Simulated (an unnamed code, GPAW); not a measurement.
# Cost against accuracy in the optics of SiO2 (model structure), part 2 of 2

Settings are changed, step by step, from a base run on SiO2 (model structure). The cell was made here by substitution or stacking, whether or not such a phase is known. The cell is first relaxed with the unnamed code.

GPAW 26.7.0; DFT, LDA, plane-wave PAW (GPAW data sets), scalar-relativistic, RPA, optical limit.

So far. Step 6 (Broadening, 0.02 eV): The static polarisability stays at 0.783 Å. Step 7 (Fewer bands): The static polarisability goes from 0.783 to 0.662 Å.

### Step 8. A changed input

In this try the input is made faulty on purpose, to show what that does.

Input file df.py:

```python
from gpaw.response.df import DielectricFunction

df = DielectricFunction('full.gpw', frequencies={'type': 'nonlinear', 'domega0': 0.03, 'omega2': 8},
                        ecut=30,
                        eta=0.05,
                        nbands=35,
                        txt='df.txt')
for direction in ['z']:
    df.get_dielectric_function(xc='RPA', direction=direction, filename=f'df_{direction}.csv')
```

Command:

```console
$ OMP_NUM_THREADS=1 python df.py
```

Numbers of over 12 decimals in the logs are rounded to 6 here.

Output:

```text
Using integrator: PointIntegrator
NonLinearFrequencyDescriptor(from 0.000 to 55.685 eV, 479 points)
Nonperiodic BCs:  [False False  True]
Using integrator: PointIntegrator
NonLinearFrequencyDescriptor(from 0.000 to 55.685 eV, 479 points)
Nonperiodic BCs:  [False False  True]

Calculating chi0 body with:
    Ground state adapter containing:
    Number of spins: 1
    Number of kpoints: 900
    Number of irreducible kpoints: 91
    Number of completely occupied states: 8
    Number of partially occupied states: 8

    Linear response parametrization:
    q_c: [0.0, 0.0, 0.0]
    Number of frequency points: 479
    Planewave cutoff: 30.0
    Number of bands: 35
    Number of planewaves: 35
    Broadening (eta): 0.05

Integrating chi0 body.

Symmetries of q_c:
    Direct symmetries (Uq -> q): 6
    Indirect symmetries (TUq -> q): 6
In total 12 allowed symmetries.

91 groups of equivalent kpoints. 89.888889% reduction.

Integral kind: spectral function

Calculating chi0 optical extensions with:
    Ground state adapter containing:
    Number of spins: 1
    Number of kpoints: 900
    Number of irreducible kpoints: 91
    Number of completely occupied states: 8
    Number of partially occupied states: 8

    Linear response parametrization:
    Number of frequency points: 479
    Planewave cutoff: 30.0
    Number of bands: 35
    Number of planewaves: 35
    Broadening (eta): 0.05
Integrating chi0 head and wings.

Symmetries of q_c:
    Direct symmetries (Uq -> q): 6
    Indirect symmetries (TUq -> q): 6
In total 12 allowed symmetries.

91 groups of equivalent kpoints. 89.888889% reduction.

Integral kind: spectral function wings
```

The run finished. A setting was moved off its sound value on purpose, so it serves as a test and not as the result.

The fault put into the input: no Coulomb truncation for a sheet.

The cure is to go back to the base run's input.

### Step 9. Tetrahedron sum

Another way to do the sum over the zone.

Input file df.py:

```python
from gpaw.response.df import DielectricFunction

df = DielectricFunction('full.gpw', frequencies={'type': 'nonlinear', 'domega0': 0.03, 'omega2': 8},
                        ecut=30,
                        eta=0.05,
                        nbands=35,
                        truncation='2D',
                        integrationmode='tetrahedron integration',
                        txt='df.txt')
for direction in ['x']:
    df.get_polarizability(xc='RPA', direction=direction, filename=f'df_{direction}.csv')
```

Command:

```console
$ OMP_NUM_THREADS=1 python df.py
```

Output:

```text
Using integrator: TetrahedronIntegrator
NonLinearFrequencyDescriptor(from 0.000 to 55.685 eV, 479 points)
Nonperiodic BCs:  [False False  True]
Using integrator: TetrahedronIntegrator
NonLinearFrequencyDescriptor(from 0.000 to 55.685 eV, 479 points)
Nonperiodic BCs:  [False False  True]

Calculating chi0 body with:
    Ground state adapter containing:
    Number of spins: 1
    Number of kpoints: 900
    Number of irreducible kpoints: 91
    Number of completely occupied states: 8
    Number of partially occupied states: 8

    Linear response parametrization:
[...]
91 groups of equivalent kpoints. 89.888889% reduction.

Calculating chi0 optical extensions with:
    Ground state adapter containing:
    Number of spins: 1
    Number of kpoints: 900
    Number of irreducible kpoints: 91
    Number of completely occupied states: 8
    Number of partially occupied states: 8

    Linear response parametrization:
    Number of frequency points: 479
    Planewave cutoff: 30.0
    Number of bands: 35
    Number of planewaves: 35
    Broadening (eta): 0.05
Integrating chi0 head and wings.

Symmetries of q_c:
    Direct symmetries (Uq -> q): 6
    Indirect symmetries (TUq -> q): 6
In total 12 allowed symmetries.

91 groups of equivalent kpoints. 89.888889% reduction.
```

Read-outs, printed or worked out from the files:

| Item | Value |
| --- | --- |
| static polarisability along x | 0.7902 Å |

The tetrahedron sum gives smoother curves; where it departs from the point sum, at least one of the two isn't converged on this mesh.

The absorbance of the free sheet has structure finer than the step of the table below, so its rows give means over 1 eV, whole bins alone (the curve runs from 0 to 19.9 eV). Peaks (eV: height): base run 12.3: 20.7, 13.3: 16.3, 14.8: 14.6, 16.3: 17.0; tetrahedron sum 12.4: 20.9, 14.6: 13.7, 16.3: 18.2.

The runs together. Table of absorbance of the free sheet by photon energy; means over each step:

```
photon energy (eV)  base run (%)  tetrahedron sum (%)
                 2       0.00131              0.00132
                 3       0.00315              0.00318
                 4       0.00634              0.00639
                 5        0.0119               0.0120
                 6        0.0230               0.0231
                 7        0.0570               0.0563
                 8          1.51                 1.46
                 9          2.99                 3.09
                10          4.73                 4.83
                11          6.99                 7.08
                12          15.6                 15.4
                13          13.9                 14.2
                14          11.1                 11.8
                15          12.3                 12.2
                16          14.0                 14.1
                17          13.5                 13.5
                18          10.6                 10.7
                19          8.21                 8.23
```

The static polarisability goes from 0.783 to 0.790 Å.

### Step 10. Scissors of 1 eV

The gap is opened by hand; the transitions move up and the static response falls.

Edit df.py of step 9 so:

```diff
@@ -7,3 +7,3 @@
                         truncation='2D',
-                        integrationmode='tetrahedron integration',
+                        eshift=1,
                         txt='df.txt')
```

Command:

```console
$ OMP_NUM_THREADS=1 python df.py
```

Output:

```text
Using integrator: PointIntegrator
NonLinearFrequencyDescriptor(from 0.000 to 55.685 eV, 479 points)
Nonperiodic BCs:  [False False  True]
Using integrator: PointIntegrator
NonLinearFrequencyDescriptor(from 0.000 to 55.685 eV, 479 points)
Nonperiodic BCs:  [False False  True]

Calculating chi0 body with:
    Ground state adapter containing:
    Number of spins: 1
    Number of kpoints: 900
    Number of irreducible kpoints: 91
    Number of completely occupied states: 8
    Number of partially occupied states: 8

    Linear response parametrization:
    q_c: [0.0, 0.0, 0.0]
[...]
Calculating chi0 optical extensions with:
    Ground state adapter containing:
    Number of spins: 1
    Number of kpoints: 900
    Number of irreducible kpoints: 91
    Number of completely occupied states: 8
    Number of partially occupied states: 8

    Linear response parametrization:
    Number of frequency points: 479
    Planewave cutoff: 30.0
    Number of bands: 35
    Number of planewaves: 35
    Broadening (eta): 0.05
Integrating chi0 head and wings.

Symmetries of q_c:
    Direct symmetries (Uq -> q): 6
    Indirect symmetries (TUq -> q): 6
In total 12 allowed symmetries.

91 groups of equivalent kpoints. 89.888889% reduction.

Integral kind: spectral function wings
```

Numbers from this step:

* static polarisability along x: 0.7288 Å

The absorbance of the free sheet has structure finer than the step of the table below, so its rows give means over 0.5 eV, whole bins alone (the curve runs from 0 to 19.9 eV). Peaks (eV: height): base run 12.26: 20.7, 13.34: 16.3, 14.77: 14.6, 16.34: 17.0; scissors of 1 eV 13.25: 21.9, 14.31: 17.8, 15.83: 15.1, 17.39: 17.8.

The runs together. Absorbance of the free sheet against photon energy; means over each step:

```
photon energy (eV)  base run (%)  scissors of 1 eV (%)
               2.5       0.00207               0.00160
               3.0       0.00311               0.00238
               3.5       0.00448               0.00339
               4.0       0.00627               0.00466
               4.5       0.00862               0.00629
               5.0        0.0118               0.00837
               5.5        0.0162                0.0111
               6.0        0.0226                0.0147
               6.5        0.0329                0.0196
               7.0        0.0528                0.0269
               7.5         0.124                0.0385
               8.0          1.63                0.0609
               8.5          2.36                 0.141
               9.0          2.98                  1.82
               9.5          4.27                  2.62
              10.0          4.89                  3.30
              10.5          4.81                  4.71
              11.0          7.12                  5.35
              11.5          9.76                  5.25
              12.0          16.1                  7.71
              12.5          18.1                  10.5
              13.0          12.6                  17.2
              13.5          11.4                  19.3
              14.0          11.6                  13.5
              14.5          12.7                  12.1
              15.0          12.3                  12.4
              15.5          11.5                  13.4
              16.0          13.8                  13.0
              16.5          16.1                  12.2
              17.0          13.3                  14.5
              17.5          11.6                  16.9
              18.0          10.1                  14.0
              18.5          9.90                  12.2
              19.0          8.28                  10.6
              19.5          6.69                  10.4
```

The static polarisability goes from 0.783 to 0.729 Å.

### Step 11. The ladder

Missteps, static runs and runs along another axis are left out of this table.

Results by setting:

```
no.                       run  static polarisability along x (Å)
  1  dielectric function, RPA                             0.7828
  2       broadening, 0.02 eV                             0.7828
  3               fewer bands                             0.6617
  4           tetrahedron sum                             0.7902
  5          scissors of 1 eV                             0.7288
```

### Step 12. Summary of results

```yaml
static_polarisability_along_x: 0.783 Å
```

In words: The static polarisability, missteps apart, moves most in “fewer bands” (-15 %) and “scissors of 1 eV” (-7 %). It changes by under 1 % in “tetrahedron sum” and “broadening, 0.02 eV”. On the mesh the gap is 7.07 eV and the least direct gap 7.72 eV, so on this mesh the band edges lie at different points. Across the runs of step 11 the static polarisability along x runs from 0.662 Å (fewer bands) to 0.790 Å (tetrahedron sum). Excitons and phonon-assisted transitions are missing; LDA gaps are as a rule too small, which pulls the onset down and the polarisability up. GPAW gives the polarisability directly, with the Coulomb interaction cut off across the sheet. In this version of GPAW the matrix elements of the optical limit are incomplete, which can lower ε − 1 by up to a tenth where first-row anions or d states rule, and shift it by more in d metals. In the base run the sum runs over mesh points 0.09 Å⁻¹ apart with no interpolation, so peaks are partly noise of the mesh and static values carry its error.

[Machine, clock and banner lines and Python warnings are left out of the logs.]

[Logs are printed without paths, hosts, clocks, repeated set-up lines and the standing remarks that a program may print on its own settings, such as how far it seeks lower states.]

[Hosts, paths, dates, database ids (printed as entryN), source tags and the programs' standing remarks are cut or masked in the printed files.]
